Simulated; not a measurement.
# Screening in Sr2TaGaO6 (I4/m), part 2 of 2

Wanted: ε∞ of Sr2TaGaO6 (I4/m) from perturbation theory, a sum over states and the RPA step of G0W0, with cost.

Linear response on r2SCAN, plane waves, PAW. Known limits of the many-body steps: not at the basis limit; no spin-orbit coupling.

So far. Step 2 (Response to a homogeneous field): One over ε∞ averages 0.24, near the quarter of exact exchange in PBE0. Step 3 (Independent-particle spectrum): The sum gives ε∞ = 4.28 and 4.29 without local fields.

## Step 3: Independent-particle spectrum (continued)

Level of this step: independent-particle optics on r2SCAN, plane waves, PAW; PAW set soft_1.

The ε₂ has structure finer than the step of the table below, so its rows give means over 0.5 eV, whole bins alone (the curve runs from 0 to 25 eV). Peaks (eV: height): xx=yy 5.80: 6.33, 8.80: 4.45, 10.60: 4.42, 24.60: 3.78; zz 5.80: 6.48, 7.70: 4.56, 10.60: 4.45, 24.60: 3.80.

Independent particles, no local fields, Gaussian width 0.2 eV. Table of ε₂ by photon energy; means over each step:

| photon energy (eV) | xx=yy | zz |
| --- | --- | --- |
| 4.0 | 2.0e-5 | 3.1e-5 |
| 4.5 | 0.0248 | 0.0306 |
| 5.0 | 0.724 | 0.736 |
| 5.5 | 4.84 | 4.74 |
| 6.0 | 5.58 | 5.71 |
| 6.5 | 3.49 | 3.50 |
| 7.0 | 3.22 | 3.18 |
| 7.5 | 3.97 | 4.17 |
| 8.0 | 4.03 | 4.21 |
| 8.5 | 4.21 | 4.30 |
| 9.0 | 4.17 | 4.03 |
| 9.5 | 3.32 | 3.22 |
| 10.0 | 3.74 | 3.70 |
| 10.5 | 4.28 | 4.26 |
| 11.0 | 4.06 | 4.08 |
| 11.5 | 3.72 | 3.75 |
| 12.0 | 3.17 | 3.29 |
| 12.5 | 2.52 | 2.50 |
| 13.0 | 2.07 | 2.10 |
| 13.5 | 1.84 | 1.90 |
| 14.0 | 1.45 | 1.50 |
| 14.5 | 1.24 | 1.22 |
| 15.0 | 1.49 | 1.51 |
| 15.5 | 1.50 | 1.50 |
| 16.0 | 1.29 | 1.29 |
| 16.5 | 1.33 | 1.33 |
| 17.0 | 1.40 | 1.42 |
| 17.5 | 1.47 | 1.47 |
| 18.0 | 1.30 | 1.27 |
| 18.5 | 1.09 | 1.10 |
| 19.0 | 1.38 | 1.37 |
| 19.5 | 1.43 | 1.40 |
| 20.0 | 1.49 | 1.48 |
| 20.5 | 1.40 | 1.37 |
| 21.0 | 1.28 | 1.18 |
| 21.5 | 1.46 | 1.38 |
| 22.0 | 1.60 | 1.57 |
| 22.5 | 1.85 | 1.74 |
| 23.0 | 2.74 | 2.56 |
| 23.5 | 3.05 | 3.14 |
| 24.0 | 3.05 | 3.14 |
| 24.5 | 3.56 | 3.62 |

The loss function has structure finer than the step of the table below, so its rows give means over 1 eV, whole bins alone (the curve runs from 0 to 25 eV). Peaks (eV: height): xx=yy 14.1: 0.695, 15.7: 0.57, 18.1: 0.565; zz 14.3: 0.713, 15.7: 0.583, 18.1: 0.573, 20.5: 0.469.

Independent particles, no local fields, Gaussian width 0.2 eV. Loss function against photon energy; means over each step:

| photon energy (eV) | xx=yy | zz |
| --- | --- | --- |
| 4 | 1.7e-5 | 2.4e-5 |
| 5 | 0.0145 | 0.0145 |
| 6 | 0.117 | 0.116 |
| 7 | 0.126 | 0.123 |
| 8 | 0.147 | 0.148 |
| 9 | 0.194 | 0.202 |
| 10 | 0.194 | 0.193 |
| 11 | 0.232 | 0.230 |
| 12 | 0.319 | 0.312 |
| 13 | 0.477 | 0.470 |
| 14 | 0.633 | 0.633 |
| 15 | 0.499 | 0.503 |
| 16 | 0.520 | 0.529 |
| 17 | 0.452 | 0.459 |
| 18 | 0.500 | 0.512 |
| 19 | 0.383 | 0.395 |
| 20 | 0.412 | 0.423 |
| 21 | 0.384 | 0.396 |
| 22 | 0.311 | 0.311 |
| 23 | 0.260 | 0.251 |
| 24 | 0.307 | 0.296 |

## Step 4: RPA screening from the G0W0 run

Now the one-shot GW correction: screening in the RPA, then the self-energy of the levels asked for. This step takes PAW set soft_1 files.

This step: G0W0 on r2SCAN, plane waves, PAW; PAW set soft_1.

File input.yaml:

```yaml
crystal:
  lattice:
    - [-2.787695, 2.787695, 3.94745]
    - [2.787695, -2.787695, 3.94745]
    - [2.787695, 2.787695, -3.94745]
  atoms:
    - { symbol: Sr, position: [0.75, 0.25, 0.5] }
    - { symbol: Sr, position: [0.25, 0.75, 0.5] }
    - { symbol: Ta, position: [0.5, 0.5, 0.0] }
    - { symbol: Ga, position: [0.0, 0.0, 0.0] }
    - { symbol: O, position: [0.2499, 0.2499, 0.0] }
    - { symbol: O, position: [0.7501, 0.7501, 0.0] }
    - { symbol: O, position: [0.2327, 0.2671, 0.4998] }
    - { symbol: O, position: [0.2671, 0.7673, 0.0344] }
    - { symbol: O, position: [0.7673, 0.7329, 0.5002] }
    - { symbol: O, position: [0.7329, 0.2327, 0.9656] }
kpoints:
  mp_grid: { grid: [4, 4, 4] }
hamiltonian:
  xc: r2scan
  pseudopotentials: { kind: paw, paw: { folder: soft_1 } }
scf:
  occupations: { method: fixed }
gw:
  n_empty_bands: 563
  ecut_chi: 160.0
  qp_bands: [v3, c3]
  qp_kpoints: band_edges
  screening: { model: contour_deformation }
```

Started as:

```
$ dft run input.yaml --threads 2 --pin off --max-ram 92160MiB --backend cuda --events-out ev --progress --plain --runs-dir out --devices 1 --max-vram 13GiB
```

Numbers of over 12 decimals in the logs are rounded to 6 here.

Output:

```text
GPUs: using 1 of 1 available (devices: 1).
[...]
GPU FFT provider: cuFFT
GPU libraries: cuBLAS 13.8.2, cuFFT 12.4.0, cuSOLVER 12.3.4
Crystal: 10 atoms, lattice volume = 122.706 Å³
Basis set: ecut = 500 eV, 3119 PW (Γ), exchange–correlation on 180×180×180 points (64 copies of the dense FFT grid, shifted against one another)
Bands: 51, of which v1, the nominal top of the filled ones, is band 41 counted from 1 (40 counted from 0)
[...]
1    40      9.1144   -25.8297     4.3409   -20.9406  0.7690     8.5627     8.5663  root
[...]
13    41      9.5658   -26.0656     4.3245   -21.2391  0.7694     9.0609     9.0637  root
    13    42     14.4073   -13.4338    -4.7362   -19.1319  0.8128    15.3779    15.3692  root
    13    43     15.3806   -15.4790    -4.7001   -21.3446  0.7923    16.5613    16.5461  root
    13    44     15.3806   -15.4790    -4.7001   -21.3446  0.7923    16.5613    16.5461  root
[key lines of the parts left out:]
SCF converged after 9 iterations
Free energy (F): -24272.170616 eV
Fermi energy:    9.653866 eV
```

It took 97 s on 1 × NVIDIA H100 80GB HBM3 (shared by 6 runs) with 2 threads of AMD EPYC 7R13 (Zen 3), shared host; peak memory 2.5 GiB; 2.6 min of CPU time.

This step gave:

| Quantity | Value |
| --- | --- |
| bands summed | 604 |
| RPA ε∞ on this mesh (eigenvalues) | 3.882, 3.882, 3.895 |
| plane waves in the screening matrix | 537 |
| G0W0 gap on the mesh | 5.995 eV |
| k of the valence top | 0, 0, 0 |
| k of the conduction bottom | 0, 0, 0 |
| starting gap on the mesh | 4.569 eV |
| least direct G0W0 gap on the computed points | 5.995 eV |

The gap on the mesh goes from 4.57 eV to 5.99 eV, a correction of +1.43 eV. Between the two edge states, bare exchange in place of the xc potential would open the gap by 10.24 eV, and correlation takes back 8.81 eV.

Mean over the mesh in bins of 0.25 1/Å. The static inverse dielectric function, diagonal by length of q+G:

| length of q+G (Å⁻¹) | static inverse dielectric function, diagonal |
| --- | --- |
| 0.34 | 0.281 |
| 0.51 | 0.303 |
| 0.76 | 0.350 |
| 1.23 | 0.454 |
| 1.48 | 0.512 |
| 1.75 | 0.571 |
| 2.00 | 0.621 |
| 2.25 | 0.668 |
| 2.76 | 0.748 |
| 3.00 | 0.781 |
| 3.24 | 0.808 |
| 3.50 | 0.833 |
| 3.75 | 0.854 |
| 4.01 | 0.872 |
| 4.51 | 0.902 |
| 4.76 | 0.915 |
| 5.01 | 0.927 |
| 5.25 | 0.937 |
| 5.49 | 0.947 |
| 6.00 | 0.963 |
| 6.25 | 0.969 |
| 6.42 | 0.973 |

## Step 5: The values together

Times are wall times on 1 × NVIDIA H100 80GB HBM3 (shared by 6 runs) with 2 threads of AMD EPYC 7R13 (Zen 3), shared host, good to a factor of about two.

| method | mesh | ε∞, low | middle | high | mean | time |
| --- | --- | --- | --- | --- | --- | --- |
| perturbation theory (local fields and xc kernel) | 6×6×6 | 4.15 | 4.15 | 4.16 | 4.15 | 2.1 min |
| sum over states (no local fields) | 6×6×6 | 4.28 | 4.28 | 4.29 | 4.29 | 76 s |
| RPA with local fields, on the GW mesh | 4×4×4 | 3.88 | 3.88 | 3.89 | 3.89 | 97 s |

## Step 6: Outcome

* perturbation theory (local fields and xc kernel): 4.15, 4.15, 4.16
* sum over states (no local fields): 4.28, 4.28, 4.29
* RPA with local fields, on the GW mesh: 3.88, 3.88, 3.89

Mean Born effective charge: Sr1 2.55, Ta3 6.34, Ga4 4.13, O5 -2.59 e. The most distinct maxima of the ε₂ (xx=yy) lie at 5.8, 8.8, 10.6 and 24.6 eV, the highest at 5.8 eV. The most distinct maxima of the loss function (xx=yy) lie at 14.1, 15.7 and 18.1 eV, the highest at 14.1 eV. The sum without local fields gives 4.29 in the mean against 4.15 by perturbation theory; local fields lower ε∞ and the xc kernel gives part of it back, though the sum also carries the error of its own mesh. The RPA values on the 4×4×4 mesh average 0.94 times those of perturbation theory (means 3.89 and 4.15). Without the xc kernel RPA should lie a little lower, as the mean does. r2SCAN usually puts the gap too low, which tends to raise ε∞. Ions are clamped, so the lattice part of the static constant is not in these numbers.

[Paths, hosts, dates, memory and timing lines, banners, echoed tables and standing remarks are left out of the program output.]

[Logs are printed without paths, hosts, clocks, repeated set-up lines and the standing remarks that a program may print on its own settings, such as how far it seeks lower states.]

[Runs of the session that timed out or met a known fault of the program may be left out.]

[Cells called generated may have been cut or substituted from an entry of the Crystallography Open Database or the Materials Project.]

[Hosts, paths, dates, database ids (printed as entryN), source tags and the programs' standing remarks are cut or masked in the printed files.]
